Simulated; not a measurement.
## Collinear magnetic orders of K2NiO2

Aim: find out whether K2NiO2 carries moments, and which collinear order costs least.

Program: an electronic-structure code. Level of theory: LDA with U = 4.8 eV on Ni d; plane-wave spin-polarised DFT, collinear, default PAW files, self-consistent single point. Results are calculated unless marked as measured.

Report form: the programs' logs are mostly left out.

In doubt: couplings from runs with rigid moments are approximate, which bears on exchange couplings and what follows from them.

### 1. The starting structure

It takes space group I4/mmm (No. 139, tetragonal). The conventional cell has a = 3.953 Å, b = 3.953 Å, c = 12.838 Å, α = 90.00°, β = 90.00°, γ = 90.00°. Nearest to K lie 5 O at 2.71 to 2.81 Å. Nearest to Ni lie 2 O at 1.69 Å. Nearest to O lie 1 Ni at 1.69 Å and 5 K at 2.71 to 2.81 Å. Farther neighbours and most contacts between anions are not listed.

### 2. Order 1, typed as ferro +

The first start has every moment pointing the same way.

input.yaml reads:

```yaml
crystal:
  lattice:
    - [-1.9764, 1.9764, 6.4192]
    - [1.9764, -1.9764, 6.4192]
    - [1.9764, 1.9764, -6.4192]
  atoms:
    - { symbol: K, position: [0.6574, 0.6574, 0.0] }
    - { symbol: K, position: [0.3426, 0.3426, 0.0] }
    - { symbol: Ni, position: [0.0, 0.0, 0.0], spin: 2.0 }
    - { symbol: O, position: [0.8686, 0.8686, 0.0] }
    - { symbol: O, position: [0.1314, 0.1314, 0.0] }
magnetization:
  spin_polarized: true
kpoints:
  mp_grid: { grid: [12, 12, 12] }
hamiltonian:
  xc: lda
  hubbard:
    sites: [{ species: Ni, l: d, u_eff: 4.8 }]
    projectors: ortho-atomic
scf:
  occupations: { method: fermi_dirac, width: 0.05 }
checkpoint:
  write: ground.run
  compress: false
  write_wavefunctions: false
  write_every: 100000
```

On the command line:

```console
dft run input.yaml --threads 4 --pin off --max-ram 8192MiB --backend cpu --events-out ev --progress --plain --runs-dir out
```

Run time: 3.6 min. Hardware: 4 threads of Arm Neoverse V2, shared host; peak memory 3.6 GiB; 14 min of CPU time.

Site moment by atom:

| atom | site moment (μB) |
| --- | --- |
| K1 | 0.00 |
| K2 | 0.00 |
| Ni3 | 1.27 |
| O4 | 0.26 |
| O5 | 0.26 |

The run ends ferromagnetic, with moments up to 1.27 μB.

### 3. Run 2 (antiferro q=(0,0,1/2) +−)

Wavevectors q are in fractions of the reciprocal vectors of the first cell as typed.

Opposed moments come next; the k mesh has the same density, so that energies compare.

To compare like with like, the orbital state of the lowest run so far is carried over.

This order needs a doubled cell of 10 atoms.

input.yaml reads:

```yaml
crystal:
  lattice:
    - [-1.9764, 1.9764, 6.4192]
    - [1.9764, -1.9764, 6.4192]
    - [3.9528, 3.9528, -12.8384]
  atoms:
    - { symbol: K, position: [0.6574, 0.6574, 0.0] }
    - { symbol: K, position: [0.6574, 0.6574, 0.5] }
    - { symbol: K, position: [0.3426, 0.3426, 0.0] }
    - { symbol: K, position: [0.3426, 0.3426, 0.5] }
    - { symbol: Ni, position: [0.0, 0.0, 0.0], spin: 2.0 }
    - { symbol: Ni, position: [0.0, 0.0, 0.5], spin: -2.0 }
    - { symbol: O, position: [0.8686, 0.8686, 0.0] }
    - { symbol: O, position: [0.8686, 0.8686, 0.5] }
    - { symbol: O, position: [0.1314, 0.1314, 0.0] }
    - { symbol: O, position: [0.1314, 0.1314, 0.5] }
magnetization:
  spin_polarized: true
kpoints:
  mp_grid: { grid: [12, 12, 6] }
hamiltonian:
  xc: lda
  hubbard:
    occupation_matrices:
      a2_more:
        matrix:
          - [0.8938, 0.0, 0.0, 0.0, 0.0]
          - [0.0, 0.9975, 0.0, 0.0, 0.0]
          - [0.0, 0.0, 0.9975, 0.0, 0.0]
          - [0.0, 0.0, 0.0, 0.9971, 0.0]
          - [0.0, 0.0, 0.0, 0.0, 0.9965]
      a2_less:
        matrix:
          - [0.8557, 0.0, 0.0, 0.0, 0.0]
          - [0.0, 0.3719, 0.0, 0.0, 0.0]
          - [0.0, 0.0, 0.3719, 0.0, 0.0]
          - [0.0, 0.0, 0.0, 0.9939, 0.0]
          - [0.0, 0.0, 0.0, 0.0, 0.9929]
    sites:
      - { site: 4, l: d, u_eff: 4.8, starting_ns: [{ spin: up, occupation_matrix: a2_more }, { spin: down, occupation_matrix: a2_less }] }
      - { site: 5, l: d, u_eff: 4.8, starting_ns: [{ spin: up, occupation_matrix: a2_less }, { spin: down, occupation_matrix: a2_more }] }
    projectors: ortho-atomic
scf:
  occupations: { method: fermi_dirac, width: 0.05 }
  lower_state_search: "off"
checkpoint:
  write: ground.run
  compress: false
  write_wavefunctions: false
  write_every: 100000
```

Wall time 46 s (4 threads); peak memory 2.6 GiB; 3 min of CPU time.

Site moment by atom:

| atom | site moment (μB) |
| --- | --- |
| K1 | 0.00 |
| K2 | 0.00 |
| K3 | 0.00 |
| K4 | 0.00 |
| Ni5 | 1.27 |
| Ni6 | -1.27 |
| O7 | 0.26 |
| O8 | -0.26 |
| O9 | 0.26 |
| O10 | -0.26 |

The run ends antiferromagnetic, with moments up to 1.27 μB, 1.12 meV an atom below the first run in free energy.

### 4. Start 3: antiferro q=(0,1/2,0) +−

The density is converged from the given moments; the state reached depends on that start.

To compare like with like, the orbital state of the lowest run so far is carried over.

The cell is doubled to 10 atoms to hold this order.

This run holds the same structure in another cell (b 7.001 → 14.003 Å, c 14.003 → 7.001 Å).

input.yaml reads:

```yaml
crystal:
  lattice:
    - [-1.9764, 1.9764, 6.4192]
    - [3.9528, -3.9528, 12.8384]
    - [1.9764, 1.9764, -6.4192]
  atoms:
    - { symbol: K, position: [0.6574, 0.3287, 0.0] }
    - { symbol: K, position: [0.6574, 0.8287, 0.0] }
    - { symbol: K, position: [0.3426, 0.1713, 0.0] }
    - { symbol: K, position: [0.3426, 0.6713, 0.0] }
    - { symbol: Ni, position: [0.0, 0.0, 0.0], spin: 2.0 }
    - { symbol: Ni, position: [0.0, 0.5, 0.0], spin: -2.0 }
    - { symbol: O, position: [0.8686, 0.4343, 0.0] }
    - { symbol: O, position: [0.8686, 0.9343, 0.0] }
    - { symbol: O, position: [0.1314, 0.0657, 0.0] }
    - { symbol: O, position: [0.1314, 0.5657, 0.0] }
magnetization:
  spin_polarized: true
kpoints:
  mp_grid: { grid: [12, 6, 12] }
hamiltonian:
  xc: lda
  hubbard:
    occupation_matrices:
      a2_more:
        matrix:
          - [0.8956, 0.0, 0.0, 0.0, 0.0]
          - [0.0, 0.9974, 0.0, 0.0, 0.0]
          - [0.0, 0.0, 0.9974, 0.0, 0.0]
          - [0.0, 0.0, 0.0, 0.9972, 0.0]
          - [0.0, 0.0, 0.0, 0.0, 0.9965]
      a2_less:
        matrix:
          - [0.853, 0.0, 0.0, 0.0, 0.0]
          - [0.0, 0.3728, 0.0, 0.0, 0.0]
          - [0.0, 0.0, 0.3728, 0.0, 0.0]
          - [0.0, 0.0, 0.0, 0.9937, 0.0]
          - [0.0, 0.0, 0.0, 0.0, 0.9929]
    sites:
      - { site: 4, l: d, u_eff: 4.8, starting_ns: [{ spin: up, occupation_matrix: a2_more }, { spin: down, occupation_matrix: a2_less }] }
      - { site: 5, l: d, u_eff: 4.8, starting_ns: [{ spin: up, occupation_matrix: a2_less }, { spin: down, occupation_matrix: a2_more }] }
    projectors: ortho-atomic
scf:
  occupations: { method: fermi_dirac, width: 0.05 }
  lower_state_search: "off"
checkpoint:
  write: ground.run
  compress: false
  write_wavefunctions: false
  write_every: 100000
```

Wall time 51 s (4 threads); peak memory 3.7 GiB.

Site moment by atom:

| atom | site moment (μB) |
| --- | --- |
| K1 | 0.00 |
| K2 | 0.00 |
| K3 | 0.00 |
| K4 | 0.00 |
| Ni5 | 1.27 |
| Ni6 | -1.27 |
| O7 | -0.26 |
| O8 | 0.26 |
| O9 | 0.26 |
| O10 | -0.26 |

The run ends antiferromagnetic, with moments up to 1.27 μB, 1.04 meV an atom below the first run in free energy.

### 5. Run 4 (ferro +)

The same order again, its shells started from the orbital state of the lowest run.

input.yaml reads:

```yaml
crystal:
  lattice:
    - [-1.9764, 1.9764, 6.4192]
    - [1.9764, -1.9764, 6.4192]
    - [1.9764, 1.9764, -6.4192]
  atoms:
    - { symbol: K, position: [0.6574, 0.6574, 0.0] }
    - { symbol: K, position: [0.3426, 0.3426, 0.0] }
    - { symbol: Ni, position: [0.0, 0.0, 0.0], spin: 2.0 }
    - { symbol: O, position: [0.8686, 0.8686, 0.0] }
    - { symbol: O, position: [0.1314, 0.1314, 0.0] }
magnetization:
  spin_polarized: true
kpoints:
  mp_grid: { grid: [12, 12, 12] }
hamiltonian:
  xc: lda
  hubbard:
    occupation_matrices:
      a2_more:
        matrix:
          - [0.8956, 0.0, 0.0, 0.0, 0.0]
          - [0.0, 0.9974, 0.0, 0.0, 0.0]
          - [0.0, 0.0, 0.9974, 0.0, 0.0]
          - [0.0, 0.0, 0.0, 0.9972, 0.0]
          - [0.0, 0.0, 0.0, 0.0, 0.9965]
      a2_less:
        matrix:
          - [0.853, 0.0, 0.0, 0.0, 0.0]
          - [0.0, 0.3728, 0.0, 0.0, 0.0]
          - [0.0, 0.0, 0.3728, 0.0, 0.0]
          - [0.0, 0.0, 0.0, 0.9937, 0.0]
          - [0.0, 0.0, 0.0, 0.0, 0.9929]
    sites:
      - { site: 2, l: d, u_eff: 4.8, starting_ns: [{ spin: up, occupation_matrix: a2_more }, { spin: down, occupation_matrix: a2_less }] }
    projectors: ortho-atomic
scf:
  occupations: { method: fermi_dirac, width: 0.05 }
  lower_state_search: "off"
checkpoint:
  write: ground.run
  compress: false
  write_wavefunctions: false
  write_every: 100000
```

Elapsed: 16 s, on 4 threads; peak memory 0.98 GiB.

The run ends ferromagnetic, with moments up to 1.27 μB.

It ends on the same state as the earlier run of this order.

### 6. Ranking

Lowest of the starts tried; no proof of the ground state. Ranking, by row:

| typed order | final state | order kept | energy over the lowest (meV an atom) | energy (meV a magnetic atom) | largest moment (μB) | net moment (μB a cell) | atoms |
| --- | --- | --- | --- | --- | --- | --- | --- |
| antiferro q=(0,0,1/2) +- | antiferromagnetic | yes | 0 | 0 | 1.273 | 0 | 10 |
| antiferro q=(0,1/2,0) +- | antiferromagnetic | yes | 0.087 | 0.436 | 1.27 | 0 | 10 |
| ferro + | ferromagnetic | yes | 1.124 | 5.622 | 1.269 | 2 | 5 |

### 7. Against a Heisenberg model

Couplings from a run on the lowest state (rigid moments), for some of the shells:

| pair | distance (Å) | mean J (meV) | range within the shell (meV) |
| --- | --- | --- | --- |
| Ni–Ni | 3.95 | -0.437 | 0 |
| Ni–Ni | 5.59 | -0.269 | 0 |
| Ni–Ni | 7.00 | -0.00961 | 0 |
| Ni–Ni | 7.91 | -0.00176 | 0 |
| Ni–Ni | 8.84 | -2.4e-4 | 0 |
| Ni–Ni | 8.96 | 5.3e-4 | 0 |
| Ni–Ni | 10.56 | -1.0e-5 | 0 |
| Ni–Ni | 11.18 | 5.0e-6 | 0 |

With E = −Σ J e·e over ordered pairs, summed pair by pair out to 11.86 Å, the orders cost (meV a magnetic atom):

| typed order | self-consistent | from the couplings |
| --- | --- | --- |
| antiferro q=(0,0,1/2) +- | 0.0 | 0.0 |
| antiferro q=(0,1/2,0) +- | 0.4 | -0.4 |
| ferro + | 5.6 | 3.6 |

### 8. What came out

```
lowest state found                : antiferromagnetic (typed antiferro q=(0,0,1/2) +−)
largest site moment in that state : 1.27 μB
net moment a cell in that state   : 0 μB
next state                        : antiferromagnetic, 0.436 meV a magnetic atom higher
```

In words: Of the runs that finished, the antiferromagnetic state from the start «antiferro q=(0,0,1/2) +−» lies lowest, with moments up to 1.27 μB, 0.44 meV a magnetic atom below the next, another antiferromagnetic state. The two lowest states lie so close that the mesh, the functional or spin–orbit coupling could swap them. The moments on Ni change by no more than 1 % between the orders, so they keep their size. A coupling run on the lowest state with moments reads a negative rotation (-0.80 meV a cell at q = (0.00, -0.50, 0.00) of its cell, a point of a coarse mesh), so another order, collinear or not, may lie lower; for orders in the ranking the self-consistent energies outweigh this reading. The couplings rank the orders otherwise than the self-consistent runs; why was not tested.

To bear in mind: Only the starts of this study were tried, which is no proof of the ground state: further patterns and wavevectors are not in the ranking. The cell is a database entry; whether it is the phase that this substance takes at low temperature was not checked, so the results belong to this structure alone. The program's own search for lower states was off in the run that this rests on.

[Logs and program files are shortened in this print: banners, set-up blocks, solver, clock and traceback lines can be left out without a mark of their own.]

[Logs are printed without paths, hosts, clocks, repeated set-up lines and the standing remarks that a program may print on its own settings, such as how far it seeks lower states.]

[Hosts, paths, dates, database ids (printed as entryN), source tags and the programs' standing remarks are cut or masked in the printed files.]

[Where a cell is said to come from a database of computed structures, the database is the Materials Project.]
